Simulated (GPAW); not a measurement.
# Bands by layer and vacuum level of trilayer T-ZrS2

How far below the vacuum do the levels of trilayer T-ZrS2 lie, and where along the normal do they sit?

Program: GPAW 26.7.0. Level of theory: DFT, PBEsol, PAW datasets of GPAW, plane waves, scalar-relativistic. Results are calculated unless marked as measured.

Report form: the programs' logs are mostly left out.

### Step 1. The starting structure

The structure is trigonal, space group P-3m1 (No. 164). Conventional cell: a = 3.630 Å, b = 3.630 Å, c = 5.850 Å, α = 90.00°, β = 90.00°, γ = 120.00°. Nearest to Zr lie 6 S at 2.55 Å. S has 3 Zr at 2.55 Å nearest. Farther neighbours and most contacts between anions are not listed.

Coordinates:

```xyz
3
Lattice="3.6300 0.0000 0.0000 -1.8150 3.1437 0.0000 0.0000 0.0000 5.8500" Properties=species:S:1:pos:R:3 pbc="T T T"
Zr    0.0000    0.0000    0.0000
S     1.8150    1.0479    4.3922
S     0.0000    2.0958    1.4578
```

### Step 2. The crystal that the slab is cut from

The crystal itself, as given and without relaxation, is the reference for what the surface changes.

File run.py:

```python
import json
import numpy as np
from ase import Atoms
from ase.parallel import paropen
from gpaw import GPAW, PW, FermiDirac, Mixer, MixerDif, setup_paths

setup_paths.insert(0, '.')
atoms = Atoms(['Zr', 'S', 'S'],
              cell=[[3.629999, 0.0, 0.0], [-1.815, 3.143671, 0.0], [0.0, 0.0, 5.85]],
              scaled_positions=[[0.0, 0.0, 0.0], [0.666667, 0.333333, 0.7508], [0.333333, 0.666667, 0.2492]],
              pbc=(True, True, True))
params = dict(mode=PW(420),
              xc='PBEsol',
              kpts={'size': (6, 6, 4), 'gamma': True},
              occupations=FermiDirac(0.02),
              nbands=-4,
              maxiter=200,
              txt='gs.txt')
atoms.calc = calc = GPAW(**params)
atoms.get_potential_energy()
ef = calc.get_fermi_level()
nk, ns = len(calc.get_ibz_k_points()), calc.get_number_of_spins()
out = dict(free=atoms.get_potential_energy(force_consistent=True), ef=ef, nel=calc.get_number_of_electrons(), cell=atoms.cell[:], frac=atoms.get_scaled_positions(wrap=False),
           eig=[[calc.get_eigenvalues(k, s) for k in range(nk)] for s in range(ns)], forces=atoms.get_forces(apply_constraint=False))
with paropen('out.json', 'w') as f:
    json.dump(out, f, default=lambda a: a.tolist())
```

On the command line:

```
> gpaw-setup -f PBEsol Zr > setup.log
> gpaw-setup -f PBEsol S > setup.log
> OMP_NUM_THREADS=1 mpirun -n 4 gpaw python run.py > run.log
```

Wall time 8.4 s (4 MPI ranks of Intel Xeon Platinum 8488C (Sapphire Rapids), shared host).

A gap read on the k-mesh alone can miss the band edges.

This step gave:

```
free energy       : -21.34 eV
Fermi energy      : 5.631 eV
gap on the k-mesh : 0.7266 eV
```

At this level the gap is 0.73 eV on the k-mesh of the self-consistent run, which can miss the band edges.

### Step 3. Relaxing the atoms

System of this step: ZrS2. The cell holds 9 atoms: 6 S and 3 Zr. Its edges and angles: a = 3.630 Å, b = 3.630 Å, c = 29.616 Å, α = 90.0°, β = 90.0°, γ = 120.0°. It derives from ZrS2. How the cell was made: sheets cut from a layered crystal; 3 sheets. Regions: L1, 1 atom (1 S); L2, 1 atom (1 Zr); L3, 1 atom (1 S); mid, 1 atom (1 Zr); rest, 5 atoms (4 S and 1 Zr). Vacuum lies along c.

The cut or typed positions aren't at rest, and spectra shift with geometry, so the relaxation comes first.

File run.py:

```python
import json
import numpy as np
from ase import Atoms
from ase.parallel import paropen
from gpaw import GPAW, PW, FermiDirac, Mixer, MixerDif, setup_paths
from ase.constraints import FixAtoms
from ase.optimize import BFGS

setup_paths.insert(0, '.')
atoms = Atoms(['S', 'Zr', 'S', 'S', 'Zr', 'S', 'S', 'Zr', 'S'],
              cell=[[3.629999, 0.0, 0.0], [-1.815, 3.143671, 0.0], [0.0, 0.0, 29.61564]],
              scaled_positions=[[0.333333, 0.666667, 0.746755], [0.0, 0.0, 0.697531], [0.666667, 0.333333, 0.648306], [0.333333, 0.666667, 0.549225], [0.0, 0.0, 0.5], [0.666667, 0.333333, 0.450775], [0.333333, 0.666667, 0.351694], [0.0, 0.0, 0.302469], [0.666667, 0.333333, 0.253245]],
              pbc=(True, True, True))
params = dict(mode=PW(420),
              xc='PBEsol',
              kpts={'size': (6, 6, 1), 'gamma': True},
              occupations=FermiDirac(0.02),
              nbands=-9,
              maxiter=200,
              txt='gs.txt',
              mixer=Mixer(0.05, 8, 80))
atoms.calc = calc = GPAW(**params)
opt = BFGS(atoms, trajectory='relax.traj', logfile='relax.log')
done = opt.run(fmax=0.03, steps=45)
atoms.get_potential_energy()
ef = calc.get_fermi_level()
nk, ns = len(calc.get_ibz_k_points()), calc.get_number_of_spins()
out = dict(free=atoms.get_potential_energy(force_consistent=True), ef=ef, nel=calc.get_number_of_electrons(), cell=atoms.cell[:], frac=atoms.get_scaled_positions(wrap=False),
           eig=[[calc.get_eigenvalues(k, s) for k in range(nk)] for s in range(ns)], forces=atoms.get_forces(apply_constraint=False), done=bool(done))
out['v'] = calc.get_electrostatic_potential().mean(axis=(0, 1))
with paropen('out.json', 'w') as f:
    json.dump(out, f, default=lambda a: a.tolist())
```

On the command line:

```
> gpaw-setup -f PBEsol S > setup.log
> gpaw-setup -f PBEsol Zr > setup.log
> OMP_NUM_THREADS=1 mpirun -n 4 gpaw python run.py > run.log
```

It took 2.4 min on 4 MPI ranks; 9.6 min of CPU time.

Relaxation path:

```tsv
step	energy less that of the first step (eV)	largest force (eV/Å)
1	0.0000	0.1238
2	-0.0011	0.1105
3	-0.0033	0.0538
4	-0.0037	0.0107
```

The atoms that moved most (Å):

```tsv
atom	dx	dy	dz	length
S9	0.000	0.000	0.011	0.011
S1	0.000	0.000	-0.011	0.011
S7	0.000	0.000	-0.010	0.010
S3	0.000	0.000	0.010	0.010
S6	0.000	0.000	0.009	0.009
S4	0.000	0.000	-0.009	0.009
```

The relaxed structure:

```xyz
9
Lattice="3.6300 0.0000 0.0000 -1.8150 3.1437 0.0000 0.0000 0.0000 29.6156" Properties=species:S:1:pos:R:3
S     0.0000    2.0958   22.1046
Zr    0.0000    0.0000   20.6597
S     1.8150    1.0479   19.2102
S     0.0000    2.0958   16.2562
Zr    0.0000    0.0000   14.8078
S     1.8150    1.0479   13.3595
S     0.0000    2.0958   10.4055
Zr    0.0000    0.0000    8.9560
S     1.8150    1.0479    7.5110
```

This step gave:

| Property | Result |
| --- | --- |
| free energy | -63.9934 eV |
| Fermi energy | 0.8990 eV |
| gap on the k-mesh | 0.9127 eV |
| ionisation potential, upper face | 6.343 eV |
| upper vacuum level less the lowest empty level (Kohn–Sham affinity) | 5.431 eV |
| ionisation potential, lower face | 6.343 eV |

The relaxation ends 0.4 meV an atom lower, with a reported largest force of 0.011 eV/Å.

### Step 4. Layer-resolved bands, DOS and potential

This is the main run. States are solved along the surface zone's path and weighed by where they lie along the normal, since photoemission sees the top layers.

File run.py:

```python
import json
import numpy as np
from ase import Atoms
from ase.parallel import paropen
from gpaw import GPAW, PW, FermiDirac, Mixer, MixerDif, setup_paths

setup_paths.insert(0, '.')
atoms = Atoms(['S', 'Zr', 'S', 'S', 'Zr', 'S', 'S', 'Zr', 'S'],
              cell=[[3.629999, 0.0, 0.0], [-1.815, 3.143671, 0.0], [0.0, 0.0, 29.61564]],
              scaled_positions=[[0.333333, 0.666667, 0.746384], [-0.0, 0.0, 0.697593], [0.666666, 0.333333, 0.64865], [0.333334, 0.666667, 0.548905], [0.0, 0.0, 0.5], [0.666666, 0.333333, 0.451095], [0.333334, 0.666667, 0.35135], [0.0, -0.0, 0.302407], [0.666667, 0.333333, 0.253616]],
              pbc=(True, True, True))
params = dict(mode=PW(420),
              xc='PBEsol',
              kpts={'size': (12, 12, 1), 'gamma': True},
              occupations=FermiDirac(0.02),
              nbands=-12,
              maxiter=200,
              txt='gs.txt',
              mixer=Mixer(0.05, 8, 80))
atoms.calc = calc = GPAW(**params)
atoms.get_potential_energy()
ef = calc.get_fermi_level()
nk, ns = len(calc.get_ibz_k_points()), calc.get_number_of_spins()
out = dict(free=atoms.get_potential_energy(force_consistent=True), ef=ef, nel=calc.get_number_of_electrons(), cell=atoms.cell[:], frac=atoms.get_scaled_positions(wrap=False),
           eig=[[calc.get_eigenvalues(k, s) for k in range(nk)] for s in range(ns)], forces=atoms.get_forces(apply_constraint=False))
out['v'] = calc.get_electrostatic_potential().mean(axis=(0, 1))
out['site_potential'] = calc.get_atomic_electrostatic_potentials()
dos = calc.dos(shift_fermi_level=False)
e = ef + np.arange(-30, 12, 0.05)
out['e'], out['dos'] = e - ef, dos.raw_dos(e, width=0.12)
kpts = [[0.333333, 0.333333, 0.0], [0.316667, 0.316667, 0.0], [0.3, 0.3, 0.0], [0.283333, 0.283333, 0.0], ..., [0.35, 0.3, 0.0]]  # list cut here
bands = calc.fixed_density(kpts=kpts, symmetry='off', txt='bands.txt', convergence={'bands': -3})
out['band_e'] = [[bands.get_eigenvalues(k, s) for k in range(len(kpts))] for s in range(ns)]
bands.write('bands.gpw', mode='all')
with paropen('out.json', 'w') as f:
    json.dump(out, f, default=lambda a: a.tolist())
```

Run time: 4.5 min. Hardware: 4 MPI ranks.

Numbers from this step:

```yaml
free_energy: -64.0281 eV
fermi_energy: 0.9833 eV
gap_on_the_k_mesh: 0.9208 eV
ionisation_potential_upper_face: 6.348 eV
upper_vacuum_level_less_the_lowest_empty_level_kohn_sham_affinity: 5.428 eV
ionisation_potential_lower_face: 6.348 eV
```

A(k,E), total over k along the path and E. Zero: valence-band maximum.

Ten even steps from '0' (0.1 eV⁻¹) to '9' (9.3 eV⁻¹), each cell a mean:
```
444443322233333344210000000123
334455666543224431000000001333
000112233577776532110000023210
000000000112321122333322331000
000000000001110000011222100000
000000000112321110000000000000
000000122358886332110000000000
000113434674236665433222110000
112432235542223534566666543211
555323444211111231123333465555
987777542111111134223333347889
235775444334443446767788877632
344334665566666555554455543343
975567654432223344543322234469
455543333222222233343211112454
011100001122222110012332333210
000000000000000000000122210000
000000000000000000000000000000
000000000000000000000000000000
000000000000000000000000000000
000000000000000000000000000000
000000000000000000000000000000
```
Columns: k along the path (Å⁻¹) from 0 to 2.73; rows upwards: E (eV) from -7.18 to 2.77.

A(k,E), top over k along the path and E. Zero: valence-band maximum.

Ten even steps from '_' (0.01 eV⁻¹) to '@' (1.95 eV⁻¹), each cell a mean:
```
++==++++++==--::::--====--======++++--....__________....--==
====++++****##%%%%**==------++**--....______________..======
__........::----==**%%@@@@@@%%**==--::....________::==::..__
________________......--==--::::::--======----------..______
______________________......________......::::::::__________
__________________....::--::....____________________________
____________..::::--==######++--::::....____________________
________..------==**##==::--******++==--::::::::....________
....::----::..--==++--::::::--==----==********++++==--::....
++++==--::::======::..........::--....::::------==**++==++++
@@@@########++==::..............----::::----------==##%%@@@@
::--++####++======================**########%%%%%%%%##**--::
--====--==++##**++**##########**++++****++==++++++==----==--
@@##++++**####****++--::::::--==****++==----::::::--====**@@
--========--::::----------------------==--..........::====--
____....________......::::::......____..::------------::..__
__________________________________________..::::::..________
____________________________________________________________
____________________________________________________________
____________________________________________________________
____________________________________________________________
____________________________________________________________
```
Columns: k along the path (Å⁻¹) from 0 to 2.73; rows upwards: E (eV) from -7.18 to 2.77.

A(k,E), middle over k along the path and E. Zero: valence-band maximum.

Values in eV⁻¹, 12 rows by 16 columns, each cell a mean:
```
1.20 1.26 1.28 1.25 1.20 0.98 0.88 0.95 1.22 0.83 0.32 0.19 0.16 0.20 0.56 1.12
0.22 0.29 0.48 0.67 0.94 1.51 1.79 1.65 1.08 0.83 0.60 0.39 0.33 0.65 0.61 0.23
0.08 0.09 0.11 0.14 0.18 0.28 0.46 0.36 0.25 0.28 0.45 0.61 0.66 0.33 0.11 0.08
0.10 0.11 0.18 0.43 0.62 1.27 1.94 1.69 0.90 0.58 0.37 0.25 0.24 0.17 0.11 0.10
0.38 0.65 0.81 0.79 1.32 1.32 0.48 0.85 1.37 1.25 1.35 1.28 1.25 0.93 0.58 0.38
1.90 1.45 1.43 1.51 1.03 0.40 0.44 0.39 0.74 0.80 0.77 0.98 0.92 1.36 1.64 1.90
0.93 1.54 1.48 1.47 1.50 1.56 1.70 1.64 1.49 1.77 1.64 1.65 1.81 1.61 1.49 0.95
2.13 1.58 1.59 1.39 1.01 0.81 0.67 0.73 0.92 1.11 1.21 0.79 0.66 0.78 1.15 2.08
0.35 0.46 0.34 0.28 0.38 0.46 0.46 0.46 0.44 0.36 0.53 0.84 0.81 0.86 0.79 0.38
0.08 0.08 0.07 0.07 0.07 0.08 0.09 0.09 0.07 0.07 0.08 0.14 0.23 0.18 0.11 0.08
0.04 0.04 0.04 0.03 0.03 0.03 0.03 0.03 0.03 0.03 0.04 0.04 0.05 0.05 0.04 0.04
0.02 0.02 0.02 0.02 0.02 0.02 0.02 0.02 0.02 0.02 0.02 0.02 0.03 0.03 0.02 0.02
```
Columns: k along the path (Å⁻¹) from 0 to 2.73; rows upwards: E (eV) from -7.18 to 2.77.

Peaks of A(k,E) at the labelled points: for each region the eleven nearest the zero at most, each over 6 % of that point's highest, and the highest may be left out; weight and spread sum the levels within three half widths or 0.3 eV, so near peaks share levels. Peaks of the spectral function, the first 40 of 49 rows:

```tsv
point	weight on	E (eV)	A (1/eV)	weight near the peak	rms spread of levels (eV)
K	total	-3.43	11.96	9	0.122
K	total	-1.91	10.96	9	0.169
K	total	2.35	5.334	3	0.034
K	top	-3.39	2.504	1.809	0.106
K	top	-1.91	2.448	1.914	0.148
K	top	2.35	1.439	0.811	0.029
K	middle	-3.47	3.664	2.735	0.135
K	middle	-1.89	2.775	2.38	0.193
K	middle	2.35	1.705	0.977	0.042
Γ	total	-4.35	2.239	2	0.19
Γ	total	-4.01	2.496	3	0.338
Γ	total	-3.55	2.565	2	0.223
Γ	total	-2.73	9.808	6	0.012
Γ	total	-1.55	2.275	1	0
Γ	total	-0.87	2.599	1	0
Γ	total	-0.07	10.52	7	0.067
Γ	total	1.59	9.902	6	0.011
Γ	total	2.57	4.025	3	0.128
Γ	top	-3.99	0.721	0.715	0.298
Γ	top	-3.55	0.61	0.568	0.219
Γ	top	-2.73	2.318	1.418	0.011
Γ	top	-1.55	0.467	0.192	0
Γ	top	-0.87	0.681	0.307	0
Γ	top	-0.07	1.94	1.257	0.063
Γ	top	1.59	2.694	1.649	0.01
Γ	top	2.55	0.916	0.62	0.112
Γ	middle	-4.37	0.707	0.403	0.084
Γ	middle	-3.55	0.798	0.373	0.103
Γ	middle	-2.73	3.153	1.942	0.015
Γ	middle	-1.55	0.635	0.285	0
Γ	middle	-0.09	3.241	2.212	0.072
Γ	middle	1.59	3.24	1.977	0.014
Γ	middle	2.69	1.062	0.824	0.153
M	total	-4.49	4.83	3	0.038
M	total	-2.47	8.918	8	0.218
M	total	-1.65	3.214	3	0.234
M	total	-0.97	6.255	5	0.142
M	total	1.01	4.547	3	0.063
M	top	-4.49	1.01	0.62	0.032
M	top	-2.49	1.989	1.778	0.215
```

The planar mean, electrostatic potential oscillates, so the rows of the table below give means over windows of 1 Å about each position, cut where the curve ends. Its maxima inside the range that stand out by 2 % of the span (Å: eV): 8.1: -5.61, 9.7: -5.64, 11.8: 5.69, 14.0: -5.58, 15.7: -5.58, 17.8: 5.69, 19.9: -5.64, 21.5: -5.61. Its minima: 7.5: -13.2, 9.0: -16.8, 10.4: -13.3, 13.4: -13.1, 14.8: -16.9, 16.2: -13.1, 19.3: -13.3, 20.6: -16.8, 22.1: -13.2.

From the valence-band maximum. Table of planar mean, electrostatic potential by z; means over each step:

```tsv
z (Å)	planar mean, electrostatic potential (eV)
0	6.35
1	6.35
2	6.35
3	6.35
4	6.35
5	6.33
6	5.85
7	-2.62
8	-8.52
9	-13.6
10	-8.75
11	-1.18
12	5.22
13	-5.19
14	-8.27
15	-13.0
16	-9.26
17	1.16
18	4.88
19	-7.24
20	-8.79
21	-11.8
22	-9.27
23	2.95
24	6.21
25	6.34
26	6.35
27	6.35
28	6.35
29	6.35
```

The DOS has structure finer than the step of the table below, so its rows give means over 0.5 eV, whole bins alone (the curve runs from -13.9 to 4.16 eV). Peaks (eV: height): -11.34: 18.2, -3.34: 13.2, -2.44: 17.6, -1.24: 11.4, 1.86: 7.98, 3.56: 12.8.

DOS against E, zero at the valence-band maximum; means over each step:

```tsv
E (eV)	DOS (states/eV/cell)
-13.5	0
-13.0	0.0274
-12.5	1.47
-12.0	3.99
-11.5	14.9
-11.0	3.66
-10.5	9.0e-5
-10.0	0
-9.5	0
-9.0	0
-8.5	0
-8.0	0
-7.5	0
-7.0	0
-6.5	0
-6.0	0
-5.5	0
-5.0	0.00190
-4.5	1.77
-4.0	6.09
-3.5	9.59
-3.0	8.55
-2.5	14.1
-2.0	10.1
-1.5	7.02
-1.0	8.90
-0.5	4.79
0.0	1.11
0.5	0.00625
1.0	1.77
1.5	5.45
2.0	5.77
2.5	4.37
3.0	7.37
3.5	10.6
```

Electrostatic potential energy averaged over the atom's compensation charge by atom:

```tsv
atom	electrostatic potential energy averaged over the atom's compensation charge (eV)
S1	-186
Zr2	-98
S3	-186
S4	-186
Zr5	-98
S6	-186
S7	-186
Zr8	-98
S9	-186
```

States with weight above 0.08 nearest the zero at K of the zone, within the window kept, -4.5 to 2.9 eV (levels that the program groups as degenerate share a row):

```tsv
E (eV)	weight, total	weight, top	weight, middle
-3.13	1.00	0.19	0.41
-2.02	2.00	0.38	0.70
-1.92	2.00	0.66	0.06
-1.90	1.00	0.16	0.42
-1.81	2.00	0.33	0.74
-1.67	1.00	0.27	0.01
-1.46	1.00	0.12	0.45
2.30	1.00	0.20	0.47
2.35	1.00	0.41	0.00
2.39	1.00	0.20	0.50
```

States with weight above 0.08 nearest the zero at Γ of the zone, within the window kept, -4.5 to 2.9 eV (levels that the program groups as degenerate share a row):

```tsv
E (eV)	weight, total	weight, top	weight, middle
-1.55	1.00	0.19	0.28
-0.88	1.00	0.31	0.05
-0.20	1.00	0.16	0.37
-0.11	2.00	0.24	1.04
-0.05	2.00	0.55	0.00
0.00	2.00	0.31	0.80
1.57	2.00	0.43	0.95
1.59	2.00	0.82	0.00
1.60	2.00	0.40	1.03
2.41	1.00	0.20	0.33
```

States with weight above 0.08 nearest the zero at M of the zone, within the window kept, -4.5 to 2.9 eV (levels that the program groups as degenerate share a row):

```tsv
E (eV)	weight, total	weight, top	weight, middle
-2.30	1.00	0.07	0.46
-1.66	1.00	0.20	0.32
-1.25	1.00	0.31	0.04
-1.11	1.00	0.14	0.48
-0.99	1.00	0.29	0.00
-0.90	1.00	0.14	0.45
-0.86	1.00	0.16	0.37
0.92	1.00	0.20	0.40
1.01	1.00	0.34	0.01
1.07	1.00	0.15	0.44
```

The largest force component on a free atom is 0.018 eV/Å, so the atoms are at rest for these settings too.

### Step 5. Summary of results

| Item | Value |
| --- | --- |
| ionisation potential | 6.35 eV |
| electron affinity (Kohn–Sham) | 5.43 eV |

What this shows: The valence top of trilayer T-ZrS2 lies 6.35 eV below the vacuum and the lowest empty level 5.43 eV. The gap on the path is indirect, from Γ to M. The scalar-relativistic gap is 0.19 eV wider than in the crystal as given, the usual direction, since the bands that disperse along the stacking narrow in few sheets; relaxation of the sheet may add to it. The in-plane lattice is the parent's, not this functional's own, and band edges are sensitive to such strain. The affinity uses the Kohn–Sham gap, which is too small, so the true affinity is lower and the true ionisation potential usually higher.

[Logs are printed without paths, hosts, clocks, repeated set-up lines and the standing remarks that a program may print on its own settings, such as how far it seeks lower states.]

[Hosts, paths, dates, database ids (printed as entryN), source tags and the programs' standing remarks are cut or masked in the printed files.]

[Maps of the electrostatic potential energy from the unnamed code leave out the sawtooth potential of an applied field or a dipole correction, so their vacuum need not be flat; work functions include it.]
